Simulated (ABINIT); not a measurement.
# A GW chain in ABINIT: Ca2Ge (Fm-3m)

How does a plane-wave GW calculation on Ca2Ge (Fm-3m) run from the first input to the gap?

Method: LDA and many-body steps on it, plane waves, in ABINIT 10.8.3.

Most raw output is cut from this account.

**1. Starting point**

Symmetry: Fm-3m, No. 225, cubic system. The conventional cell has a = 7.187 Å, b = 7.187 Å, c = 7.187 Å, α = 90.00°, β = 90.00°, γ = 90.00°. Ca has 4 Ge at 3.11 Å nearest. Nearest to Ge lie 8 Ca at 3.11 Å. Farther neighbours are not listed.

As a file:

```cif
data_structure
_symmetry_space_group_name_H-M 'Fm-3m'
_symmetry_Int_Tables_number 225
_cell_length_a 7.1874
_cell_length_b 7.1874
_cell_length_c 7.1874
_cell_angle_alpha 90.000
_cell_angle_beta 90.000
_cell_angle_gamma 90.000
_cell_volume 371.29
loop_
_atom_site_label
_atom_site_type_symbol
_atom_site_symmetry_multiplicity
_atom_site_Wyckoff_symbol
_atom_site_fract_x
_atom_site_fract_y
_atom_site_fract_z
_atom_site_occupancy
Ca1 Ca 8 c 0.25000 0.25000 0.75000 1
Ge1 Ge 4 a 0.00000 0.00000 0.00000 1
```

The cell and positions are those that the Materials Project relaxed with its own functionals (PBE, PBE+U or r2SCAN), kept fixed.

**2. Ground state**

This step: ABINIT 10.8.3; DFT, LDA, plane waves, norm-conserving pseudopotentials.

The ground-state density comes first.

Input file run.abi:

```
acell 3*1.0 Angstrom
rprim 
  -0.000000000000 3.593705330000 3.593705330000
  3.593705330000 -0.000000000000 3.593705330000
  3.593705330000 3.593705330000 -0.000000000000
ntypat 2
znucl 20 32
natom 3
typat 1 1 2
xred 
  0.750000000000 0.750000000000 0.750000000000
  0.250000000000 0.250000000000 0.250000000000
  0.000000000000 0.000000000000 0.000000000000
pp_dirpath "pseudos"
pseudos "Ca.upf, Ge.upf"
ecut 35
ngkpt 6 6 6
nshiftk 1
shiftk 0 0 0
kptopt 1
chksymbreak 0
nband 22
occopt 1
tolvrs 1e-10
nstep 60
prtwf 0
optforces 0
optstress 0
indata_prefix "in"
outdata_prefix "out"
tmpdata_prefix "tmp"
```

On the command line:

```bash
$ OMP_NUM_THREADS=1 mpirun -n 4 abinit run.abi > log
```

The job ended after 37 s (4 MPI ranks of Arm Neoverse V1, shared host; peak memory 0.4 GiB; 2.5 min of CPU time).

Numbers from this step:

| Item | Value |
| --- | --- |
| total energy | -4534.8617 eV |
| gap | 0.5483 eV |
| k of the valence top | 0.5, 0.5, 0 |
| k of the conduction bottom | 0.5, 0.5, 0 |
| least direct gap | 0.5483 eV |

The gap is direct, at (0.500, 0.500, 0.000).

**3. Empty states on the mesh, 2×2×2 mesh, 59 bands**

The sums over transitions need many empty states on a uniform mesh; this step solves for them.

run.abi, as its differences from that of step 2:

```diff
@@ -16,3 +16,3 @@
 ecut 35
-ngkpt 6 6 6
+ngkpt 2 2 2
 nshiftk 1
@@ -21,9 +21,10 @@
 chksymbreak 0
-nband 22
-occopt 1
-tolvrs 1e-10
+iscf -2
+irdden 1
+istwfk *1
+nband 59
+nbdbuf 4
+tolwfr 1e-09
 nstep 60
-prtwf 0
-optforces 0
-optstress 0
+prtvol 0
 indata_prefix "in"
```

The job ended after 17 s (4 MPI ranks; peak memory 0.3 GiB; 69 s of CPU time).

This step gave:

```
gap                                                           : 0.5483 eV
k of the valence top                                          : 0.5, 0.5, 0
k of the conduction bottom                                    : 0.5, 0.5, 0
least direct gap                                              : 0.5483 eV
k points computed                                             : 3
lowest point of the top converged band, above the valence top : 23.17 eV
```

On this mesh the gap is 0.548 eV.

**4. Screening, 2×2×2 mesh, 55 bands, screening to 87.1 eV**

The RPA dielectric matrix is built and inverted for each q.

This step: RPA screening on LDA, plane waves, norm-conserving pseudopotentials.

run.abi, as its differences from that of step 3:

```diff
@@ -21,10 +21,11 @@
 chksymbreak 0
-iscf -2
-irdden 1
 istwfk *1
-nband 59
-nbdbuf 4
-tolwfr 1e-09
-nstep 60
-prtvol 0
+occopt 1
+irdwfk 1
+optdriver 3
+nband 55
+ecuteps 3.2
+inclvkb 2
+awtr 1
+symchi 1
 indata_prefix "in"
```

Run time: 5.5 s. Hardware: 4 MPI ranks; peak memory 0.53 GiB.

Numbers from this step:

```yaml
eps_infinity_with_local_fields_on_this_mesh_along_the_program_s_q_direction: 63.64
the_same_without_local_fields: 84.38
plasma_frequency: 22.47 eV
plane_waves_in_the_screening_matrix: 169
```

Local fields lower ε∞ by 25 %. On a Γ-centred mesh this coarse the value itself is usually too large, while a short band sum pulls it down.

**5. Self-energy, 2×2×2 mesh, 55 bands, screening to 87.1 eV**

The self-energy is evaluated for the states that the input lists, and the levels follow from it, in one-shot runs by the linearised quasiparticle equation.

This step: G0W0 on LDA, plane waves, norm-conserving pseudopotentials.

run.abi, as its differences from that of step 4:

```diff
@@ -24,8 +24,17 @@
 irdwfk 1
-optdriver 3
+optdriver 4
 nband 55
+gwcalctyp 0
+ecutsigx 35
+symsigma 1
+nkptgw 2
+kptgw 
+  0.5000000000 0.5000000000 0.0000000000
+  0.0000000000 0.0000000000 0.0000000000
+bdgw 
+  16 19
+  15 20
 ecuteps 3.2
-inclvkb 2
-awtr 1
-symchi 1
+irdscr 1
+ppmodel 1
 indata_prefix "in"
```

Run time: 4.3 s. Hardware: 4 MPI ranks; peak memory 0.85 GiB; 17 s of CPU time.

Numbers from this step:

- G0W0 gap on the points computed: 1.139 eV
- starting gap on the mesh: 0.5483 eV
- k of the valence top: 0.5, 0.5, 0
- k of the conduction bottom: 0.5, 0.5, 0
- Z at the valence top: 0.773
- Z at the conduction bottom: 0.785
- least direct G0W0 gap on the computed points: 1.139 eV

The gap on the mesh goes from 0.55 eV to 1.14 eV, a correction of +0.59 eV.

Limits: finite bands, cutoff and mesh; exchange with frozen shells missing; no spin-orbit coupling; coarse k mesh. v1 is the top filled band, c1 the lowest empty one. The levels before and after the correction (eV, zero at the valence-band top of each column):

```
           conduction bottom  valence top
Kohn-Sham               0.55         0.00
     G0W0               1.14         0.00
```

```
                       level  energy (eV)
Kohn-Sham  (0.5 0.5 0) v2-v1        0.000
Kohn-Sham     (0.5 0.5 0) c1        0.548
Kohn-Sham     (0.5 0.5 0) c2        1.644
     G0W0  (0.5 0.5 0) v2-v1        0.000
     G0W0     (0.5 0.5 0) c1        1.139
     G0W0     (0.5 0.5 0) c2        2.825
```

**6. Where the time went**

Times are wall times on 4 MPI ranks of Arm Neoverse V1, shared host, good to a factor of about two.

```
                    step   time  share  memory (GiB)
            ground state   37 s   58 %           0.4
empty states on the mesh   17 s   27 %           0.3
               screening  5.5 s    9 %          0.53
             self-energy  4.3 s    7 %          0.85
```

**7. Outcome**

```
LDA gap              : 0.55 eV, direct
G0W0 gap on the mesh : 1.14 eV
GW settings          : 2×2×2 mesh, 55 bands, screening to 87.1 eV, Godby-Needs plasmon pole
known limits         : not at the basis limit; exchange with frozen shells missing; mesh may overstate the screening; no spin-orbit coupling; coarse k mesh
```

**Reading.** G0W0 moves the gap on the mesh from 0.55 eV to 1.14 eV (+0.59 eV), with Z of 0.77 and 0.79 at the edges. Local fields lower the RPA ε∞ on this mesh from 84.38 to 63.64; a Γ-centred mesh this coarse tends to raise both, most where the direct gap is narrow, while a short band sum lowers them. Only 2 of the mesh's irreducible points were corrected, so a valley elsewhere could overtake. The dearest step here is «ground state». Bands and cutoff are finite, so the gap is not at the basis limit. The miss can reach some tenths of an eV and take either sign; the mesh is an error of its own. In the G0W0 run levels were corrected at 2 k points alone, so a gap called «on the mesh» is the least over those, and an edge elsewhere would be missed. The 2×2×2 mesh is coarse for this cell, which bears on the long-range parts of exchange and screening. The norm-conserving file of at least one element keeps a d shell over frozen s and p shells of the same row. Exchange with those shells is missing from the self-energy, an error of 0.3 to 0.9 eV in cases checked, whose sign depends on which edge lies on those atoms. The RPA ε∞ on this mesh reaches over 25; with a narrow direct gap a coarse mesh can overstate it, and the correction is then too small. The many-body steps are scalar-relativistic: spin-orbit coupling is not in them.

[Paths, hosts, dates, memory and timing lines, banners, echoed tables and standing remarks are left out of the program output.]

[Logs are printed without paths, hosts, clocks, repeated set-up lines and the standing remarks that a program may print on its own settings, such as how far it seeks lower states.]

[Runs of the session that timed out or met a known fault of the program may be left out.]

[Hosts, paths, dates, database ids (printed as entryN), source tags and the programs' standing remarks are cut or masked in the printed files.]

[G0W0 gaps are taken among the corrected bands and points alone; a level outside them can change the order at an edge.]

[Where the unnamed code stands beside ABINIT at settings called matched, ABINIT's density can come from a denser mesh and the files from another edition; pairs whose starting gaps differed by over 0.03 eV were left out, so agreement reads better than it is.]
